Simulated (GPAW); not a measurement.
# Cost against accuracy in the optics of KTaO3

Aim: to see which settings the spectrum of KTaO3 depends on, and what each costs.

Calculated with GPAW 26.7.0; DFT, PBE, plane-wave PAW (GPAW data sets), scalar-relativistic, RPA, optical limit.

This is a report of a sequence of runs, with most program output left out.

**1. Starting point**

Symmetry: Pm-3m, No. 221, cubic system. The conventional cell has a = 3.988 Å, b = 3.988 Å, c = 3.988 Å, α = 90.00°, β = 90.00°, γ = 90.00°. Nearest to Ta lie 6 O at 1.99 Å. K has 12 O at 2.82 Å nearest. O has 2 Ta at 1.99 Å and 4 K at 2.82 Å nearest. Farther neighbours and most contacts between anions are not listed.

Structure file:

```
Ta K O
1.0
     3.98830    0.00000    0.00000
     0.00000    3.98830    0.00000
     0.00000    0.00000    3.98830
Ta K O
1 1 3
Cartesian
  0.0000 0.0000 0.0000
  1.9942 1.9942 1.9942
  0.0000 0.0000 1.9942
  0.0000 1.9942 0.0000
  1.9942 0.0000 0.0000
```

**2. Bands for the response**

The response needs many more empty bands than the density does.

This step: DFT, PBE, plane-wave PAW (GPAW data sets), scalar-relativistic, bands at fixed density (GPAW 26.7.0).

Contents of nscf.py:

```python
from ase.dft.bandgap import bandgap
from gpaw import GPAW, FermiDirac

calc = GPAW('gs.gpw').fixed_density(kpts={'size': (8, 8, 8), 'gamma': True}, nbands=62, convergence={'bands': 56},
                                    occupations=FermiDirac(0.001), txt='nscf.txt')
print('gap (eV)', bandgap(calc, output=None)[0])
print('direct gap (eV)', bandgap(calc, direct=True, output=None)[0])
print('top band over the Fermi level (eV)', min(calc.get_eigenvalues(kpt=k)[55] for k in range(len(calc.get_ibz_k_points()))) - calc.get_fermi_level())
calc.write('full.gpw', mode='all')
```

Launch:

```sh
$ OMP_NUM_THREADS=1 python nscf.py
```

Elapsed: 99 s, on 1 thread of Arm Neoverse V1, shared host; peak memory 0.25 GiB.

Numbers from this step:

| Item | Value |
| --- | --- |
| gap on the k-mesh | 2.181 eV |
| direct gap on the mesh | 2.803 eV |

**3. Dielectric function, RPA**

Transitions between filled and empty bands, summed over the zone, give the optical response, so mesh, band count and broadening shape it.

The induced potential is part of this response.

This step: DFT, PBE, plane-wave PAW (GPAW data sets), scalar-relativistic, RPA, optical limit (GPAW 26.7.0).

Contents of df.py:

```python
from gpaw.response.df import DielectricFunction

df = DielectricFunction('full.gpw', frequencies={'type': 'nonlinear', 'domega0': 0.03, 'omega2': 8},
                        ecut=70,
                        eta=0.12,
                        nbands=56,
                        txt='df.txt')
for direction in ['x']:
    df.get_dielectric_function(xc='RPA', direction=direction, filename=f'df_{direction}.csv')
```

Launch:

```sh
$ OMP_NUM_THREADS=1 python df.py
```

The job ended after 21 s (1 thread; peak memory 0.44 GiB).

Numbers from this step:

| Property | Result |
| --- | --- |
| electronic dielectric constant ε∞, mean over x, y and z (by symmetry where fewer were run) | 4.723 |
| main peak of Im epsilon, first axis | 5.114 eV |

The Im ε, E ∥ x has structure finer than the step of the table below, so its rows give means over 0.5 eV, whole bins alone (the curve runs from 0 to 14.0 eV). Peaks (eV: height): 3.94: 6.11, 5.12: 6.72, 5.97: 6.04, 8.21: 2.84, 10.38: 5.46.

Values under the direct gap are tails of Lorentzian lines. The Im ε, E ∥ x by photon energy; means over each step:

```csv
photon energy (eV),"Im ε, E ∥ x"
0.5,0.0142
1.0,0.0312
1.5,0.0560
2.0,0.103
2.5,0.293
3.0,1.47
3.5,1.92
4.0,5.15
4.5,2.30
5.0,5.27
5.5,3.73
6.0,5.43
6.5,2.79
7.0,1.00
7.5,1.43
8.0,2.06
8.5,2.24
9.0,3.83
9.5,3.89
10.0,3.94
10.5,4.65
11.0,2.37
11.5,1.70
12.0,1.59
12.5,1.52
13.0,1.73
13.5,1.85
```

**4. Scissors of 2 eV**

The gap is opened by hand; the transitions move up and the static response falls.

df.py, as its differences from that of step 3:

```diff
@@ -6,2 +6,3 @@
                         nbands=56,
+                        eshift=2,
                         txt='df.txt')
```

Launch:

```sh
$ OMP_NUM_THREADS=1 python df.py
```

Run time: 21 s. Hardware: 1 thread; peak memory 0.44 GiB.

This step gave:

* electronic dielectric constant ε∞, mean over x, y and z (by symmetry where fewer were run): 3.898
* main peak of Im epsilon, first axis: 7.111 eV

The runs together. Table of Im ε by photon energy; read off at these points:

```csv
photon energy (eV),base run,scissors of 2 eV
0.000,0,0
0.250,0.00691,0.00238
0.500,0.0141,0.00480
0.750,0.0220,0.00729
1.000,0.0309,0.00992
1.250,0.0417,0.0127
1.500,0.0552,0.0158
1.750,0.0734,0.0191
2.000,0.100,0.0229
2.250,0.145,0.0272
2.500,0.246,0.0323
2.750,0.658,0.0383
3.000,1.57,0.0457
3.250,1.64,0.0551
3.500,1.61,0.0675
3.750,3.93,0.0847
3.936,6.11,0.103
4.000,5.94,0.111
4.250,3.32,0.156
4.500,1.90,0.257
4.750,3.18,0.671
5.000,5.67,1.59
5.125,6.72,1.93
5.250,5.14,1.66
5.500,3.12,1.62
5.750,4.43,3.95
5.969,6.03,6.10
6.000,6.00,5.96
6.250,4.81,3.36
6.500,2.47,1.92
6.750,1.52,3.22
7.000,0.870,5.70
7.097,0.784,6.70
7.250,0.876,5.20
7.500,1.53,3.14
7.750,1.69,4.47
8.000,1.82,6.03
8.250,2.74,4.87
8.500,1.93,2.52
8.750,2.76,1.54
9.000,3.94,0.890
9.218,4.28,0.847
9.250,4.26,0.888
9.500,3.88,1.54
9.750,3.53,1.70
10.000,4.04,1.84
10.250,4.47,2.74
10.376,5.46,2.07
10.500,5.07,1.95
10.750,3.09,2.77
11.000,2.33,3.94
11.250,1.99,4.29
11.500,1.61,3.88
11.750,1.73,3.56
12.000,1.56,4.04
12.250,1.58,4.48
12.500,1.45,5.09
12.750,1.53,3.08
13.000,1.72,2.35
13.250,2.00,1.99
13.500,1.71,1.63
13.750,2.01,1.73
```

ε∞ goes from 4.72 to 3.90 and the main peak goes from 5.11 to 7.11 eV, at about the same cost with the bands' step included (this step alone took 21 s, against 21 s).

The most distinct maxima of the Im ε (base run) lie at 3.94, 5.12, 5.97, 8.21 and 10.38 eV, the highest at 5.12 eV. 

**5. Scissors of 3 eV**

A scissors shift moves all empty bands up rigidly, as a cheap stand-in for the quasiparticle correction.

df.py, as its differences from that of step 4:

```diff
@@ -6,3 +6,3 @@
                         nbands=56,
-                        eshift=2,
+                        eshift=3,
                         txt='df.txt')
```

Launch:

```sh
$ OMP_NUM_THREADS=1 python df.py
```

It took 21 s on 1 thread; peak memory 0.44 GiB.

Read-outs, printed or worked out from the files:

- electronic dielectric constant ε∞, mean over x, y and z (by symmetry where fewer were run): 3.628
- main peak of Im epsilon, first axis: 8.113 eV
- centre of weight of the strongest loss peak in the window: 9.778 eV

The Im ε has structure finer than the step of the table below, so its rows give means over 0.5 eV, whole bins alone (the curve runs from 0 to 14.0 eV). Peaks (eV: height): base run 3.94: 6.11, 5.12: 6.72, 5.97: 6.04, 8.21: 2.84, 10.38: 5.46; scissors of 3 eV 6.93: 6.14, 8.09: 6.63, 8.96: 6.08, 11.18: 2.77, 13.43: 5.44.

The runs together. Table of Im ε by photon energy; means over each step:

```csv
photon energy (eV),base run,scissors of 3 eV
0.5,0.0142,0.00324
1.0,0.0312,0.00664
1.5,0.0560,0.0104
2.0,0.103,0.0147
2.5,0.293,0.0199
3.0,1.47,0.0265
3.5,1.92,0.0355
4.0,5.15,0.0488
4.5,2.30,0.0707
5.0,5.27,0.116
5.5,3.73,0.307
6.0,5.43,1.48
6.5,2.79,1.95
7.0,1.00,5.16
7.5,1.43,2.35
8.0,2.06,5.28
8.5,2.24,3.79
9.0,3.83,5.47
9.5,3.89,2.85
10.0,3.94,1.02
10.5,4.65,1.44
11.0,2.37,2.08
11.5,1.70,2.26
12.0,1.59,3.82
12.5,1.52,3.89
13.0,1.73,3.95
13.5,1.85,4.64
```

ε∞ goes from 4.72 to 3.63 and the main peak goes from 5.11 to 8.11 eV, at about the same cost with the bands' step included (this step alone took 21 s, against 21 s).

**6. ALDA kernel**

The adiabatic LDA kernel adds short-range exchange and correlation to the response; in crystals it binds no excitons.

This step: DFT, PBE, plane-wave PAW (GPAW data sets), scalar-relativistic, linear-response TDDFT with the ALDA kernel, optical limit (GPAW 26.7.0).

Contents of df.py:

```python
from gpaw.response.df import DielectricFunction

df = DielectricFunction('full.gpw', frequencies={'type': 'nonlinear', 'domega0': 0.03, 'omega2': 8},
                        ecut=70,
                        eta=0.12,
                        nbands=56,
                        txt='df.txt')
for direction in ['x']:
    df.get_dielectric_function(xc='ALDA', direction=direction, filename=f'df_{direction}.csv')
```

Launch:

```sh
$ OMP_NUM_THREADS=1 python df.py
```

Elapsed: 27 s, on 1 thread; peak memory 1.1 GiB.

This step gave:

| Quantity | Value |
| --- | --- |
| electronic dielectric constant ε∞, mean over x, y and z (by symmetry where fewer were run) | 4.841 |
| main peak of Im epsilon, first axis | 5.107 eV |

The runs together. Im ε against photon energy; read off at these points:

```
photon energy (eV)  base run  ALDA kernel
             0.000         0            0
             0.250   0.00691      0.00714
             0.500    0.0141       0.0146
             0.750    0.0220       0.0227
             1.000    0.0309       0.0320
             1.250    0.0417       0.0430
             1.500    0.0552       0.0570
             1.750    0.0734       0.0757
             2.000     0.100        0.103
             2.250     0.145        0.150
             2.500     0.246        0.254
             2.750     0.658        0.676
             3.000      1.57         1.61
             3.250      1.64         1.69
             3.500      1.61         1.68
             3.750      3.93         4.13
             3.936      6.11         6.30
             4.000      5.94         6.10
             4.250      3.32         3.38
             4.500      1.90         2.00
             4.750      3.18         3.40
             5.000      5.67         6.05
             5.125      6.72         7.00
             5.250      5.14         5.25
             5.500      3.12         3.22
             5.750      4.43         4.72
             5.969      6.03         6.23
             6.000      6.00         6.14
             6.250      4.81         4.68
             6.500      2.47         2.32
             6.750      1.52         1.43
             7.000     0.870        0.825
             7.250     0.876        0.863
             7.500      1.53         1.53
             7.750      1.69         1.68
             8.000      1.82         1.82
             8.250      2.74         2.76
             8.500      1.93         1.96
             8.750      2.76         2.81
             9.000      3.94         4.10
             9.218      4.28         4.43
             9.250      4.26         4.41
             9.500      3.88         4.14
             9.750      3.53         3.79
            10.000      4.04         4.17
            10.250      4.47         4.55
            10.376      5.46         5.52
            10.500      5.07         5.03
            10.750      3.09         3.06
            11.000      2.33         2.36
            11.250      1.99         2.02
            11.500      1.61         1.70
            11.750      1.73         1.84
            12.000      1.56         1.66
            12.250      1.58         1.72
            12.500      1.45         1.54
            12.750      1.53         1.64
            13.000      1.72         1.82
            13.250      2.00         2.09
            13.500      1.71         1.77
            13.750      2.01         2.08
```

ε∞ goes from 4.72 to 4.84 and the main peak stays at 5.11 eV, at about the same cost with the bands' step included (this step alone took 27 s, against 21 s).

The most distinct maxima of the Im ε (base run) lie at 3.94, 5.12, 5.97, 8.21 and 10.38 eV, the highest at 5.12 eV. 

**7. ALDA kernel with scissors of 0.5 eV**

df.py, as its differences from that of step 6:

```diff
@@ -6,2 +6,3 @@
                         nbands=56,
+                        eshift=0.5,
                         txt='df.txt')
```

Launch:

```sh
$ OMP_NUM_THREADS=1 python df.py
```

Wall time 28 s (1 thread); peak memory 1.1 GiB.

Read-outs, printed or worked out from the files:

| Quantity | Value |
| --- | --- |
| electronic dielectric constant ε∞, mean over x, y and z (by symmetry where fewer were run) | 4.573 |
| main peak of Im epsilon, first axis | 5.607 eV |

The runs together. Im ε against photon energy; read off at these points:

```
photon energy (eV)  base run  ALDA kernel with scissors of 0.5 eV
             0.000         0                                    0
             0.250   0.00691                              0.00519
             0.500    0.0141                               0.0105
             0.750    0.0220                               0.0163
             1.000    0.0309                               0.0225
             1.250    0.0417                               0.0297
             1.500    0.0552                               0.0382
             1.750    0.0734                               0.0486
             2.000     0.100                               0.0619
             2.250     0.145                               0.0802
             2.500     0.246                                0.107
             2.750     0.658                                0.154
             3.000      1.57                                0.257
             3.250      1.64                                0.682
             3.500      1.61                                 1.62
             3.750      3.93                                 1.69
             3.936      6.11                                 1.47
             4.000      5.94                                 1.67
             4.250      3.32                                 4.12
             4.425      1.89                                 6.31
             4.500      1.90                                 6.10
             4.750      3.18                                 3.39
             5.000      5.67                                 2.01
             5.125      6.72                                 2.43
             5.250      5.14                                 3.43
             5.500      3.12                                 6.06
             5.615      3.13                                 7.02
             5.750      4.43                                 5.27
             5.969      6.03                                 3.40
             6.000      6.00                                 3.23
             6.250      4.81                                 4.72
             6.500      2.47                                 6.16
             6.750      1.52                                 4.69
             7.000     0.870                                 2.34
             7.250     0.876                                 1.43
             7.500      1.53                                0.824
             7.750      1.69                                0.863
             8.000      1.82                                 1.54
             8.250      2.74                                 1.69
             8.500      1.93                                 1.82
             8.750      2.76                                 2.76
             9.000      3.94                                 1.96
             9.218      4.28                                 2.61
             9.250      4.26                                 2.84
             9.500      3.88                                 4.10
             9.750      3.53                                 4.45
            10.000      4.04                                 4.13
            10.250      4.47                                 3.80
            10.376      5.46                                 4.01
            10.500      5.07                                 4.17
            10.750      3.09                                 4.55
            11.000      2.33                                 5.03
            11.250      1.99                                 3.04
            11.500      1.61                                 2.37
            11.750      1.73                                 2.02
            12.000      1.56                                 1.71
            12.250      1.58                                 1.83
            12.500      1.45                                 1.67
            12.750      1.53                                 1.72
            13.000      1.72                                 1.54
            13.250      2.00                                 1.64
            13.500      1.71                                 1.82
            13.750      2.01                                 2.07
```

ε∞ goes from 4.72 to 4.57 and the main peak goes from 5.11 to 5.61 eV, at about the same cost with the bands' step included (this step alone took 28 s, against 21 s). Kernel and scissors change together here, so their effects are mixed.

**8. ALDA kernel with scissors of 1 eV**

df.py, as its differences from that of step 7:

```diff
@@ -6,3 +6,3 @@
                         nbands=56,
-                        eshift=0.5,
+                        eshift=1,
                         txt='df.txt')
```

Launch:

```sh
$ OMP_NUM_THREADS=1 python df.py
```

Run time: 28 s. Hardware: 1 thread; peak memory 1.1 GiB.

Numbers from this step:

```
electronic dielectric constant ε∞, mean over x, y and z (by symmetry where fewer were run) : 4.347
main peak of Im epsilon, first axis                                                        : 6.108 eV
```

The Im ε has structure finer than the step of the table below, so its rows give means over 0.5 eV, whole bins alone (the curve runs from 0 to 14.0 eV). Peaks (eV: height): base run 3.94: 6.11, 5.12: 6.72, 5.97: 6.04, 8.21: 2.84, 10.38: 5.46; ALDA kernel with scissors of 1 eV 4.93: 6.32, 6.12: 7.01, 6.99: 6.21, 9.22: 2.87, 11.40: 5.53.

The runs together. Table of Im ε by photon energy; means over each step:

```csv
photon energy (eV),base run,ALDA kernel with scissors of 1 eV
0.5,0.0142,0.00799
1.0,0.0312,0.0168
1.5,0.0560,0.0277
2.0,0.103,0.0426
2.5,0.293,0.0662
3.0,1.47,0.114
3.5,1.92,0.309
4.0,5.15,1.51
4.5,2.30,2.01
5.0,5.27,5.32
5.5,3.73,2.44
6.0,5.43,5.55
6.5,2.79,3.90
7.0,1.00,5.57
7.5,1.43,2.66
8.0,2.06,0.957
8.5,2.24,1.43
9.0,3.83,2.07
9.5,3.89,2.27
10.0,3.94,3.97
10.5,4.65,4.11
11.0,2.37,4.09
11.5,1.70,4.64
12.0,1.59,2.40
12.5,1.52,1.79
13.0,1.73,1.71
13.5,1.85,1.63
```

ε∞ goes from 4.72 to 4.35 and the main peak goes from 5.11 to 6.11 eV, at about the same cost with the bands' step included (this step alone took 28 s, against 21 s). Kernel and scissors change together here, so their effects are mixed.

**9. Cost and result**

Times include the step that made the bands; memory is that of the last step alone.

Times are for 1 thread of Arm Neoverse V1, shared host. Results by setting:

```csv
no.,run,"electronic dielectric constant ε∞, mean over x, y and z (by symmetry where fewer were run)","main peak of Im epsilon, first axis (eV)",time,memory (GiB)
1,"dielectric function, RPA",4.723,5.114,2 min,0.44
2,scissors of 2 eV,3.898,7.111,2 min,0.44
3,scissors of 3 eV,3.628,8.113,2 min,0.44
4,ALDA kernel,4.841,5.107,2.1 min,1.1
5,ALDA kernel with scissors of 0.5 eV,4.573,5.607,2.1 min,1.1
6,ALDA kernel with scissors of 1 eV,4.347,6.108,2.1 min,1.1
```

**10. Summary of results**

```
electronic dielectric constant ε∞, mean over x, y and z (by symmetry where fewer were run) (RPA) : 4.72
main peak of Im epsilon, first axis                                                              : 5.11 eV
```

ε∞ moves most in “scissors of 3 eV” (-23 %), “scissors of 2 eV” (-17 %) and “ALDA kernel with scissors of 1 eV” (-8 %). On the mesh the gap is 2.18 eV and the least direct gap 2.80 eV, so on this mesh the band edges lie at different points. Across the runs of step 9 the electronic dielectric constant ε∞, mean over x, y and z (by symmetry where fewer were run) runs from 3.63 (scissors of 3 eV) to 4.84 (ALDA kernel). In the base spectrum excitons and phonon-assisted transitions are missing; PBE gaps are as a rule too small, which pulls the onset down and ε∞ up. Spin-orbit coupling is left out although heavy atoms are present. The sum runs over mesh points, so small or evenly spaced maxima can still be ripples of the mesh. In this version of GPAW the matrix elements of the optical limit are incomplete, which can lower ε − 1 by up to a tenth where first-row anions or d states rule, and shift it by more in d metals.

[Machine, clock and banner lines and Python warnings are left out of the logs.]

[Logs are printed without paths, hosts, clocks, repeated set-up lines and the standing remarks that a program may print on its own settings, such as how far it seeks lower states.]

[Hosts, paths, dates, database ids (printed as entryN), source tags and the programs' standing remarks are cut or masked in the printed files.]
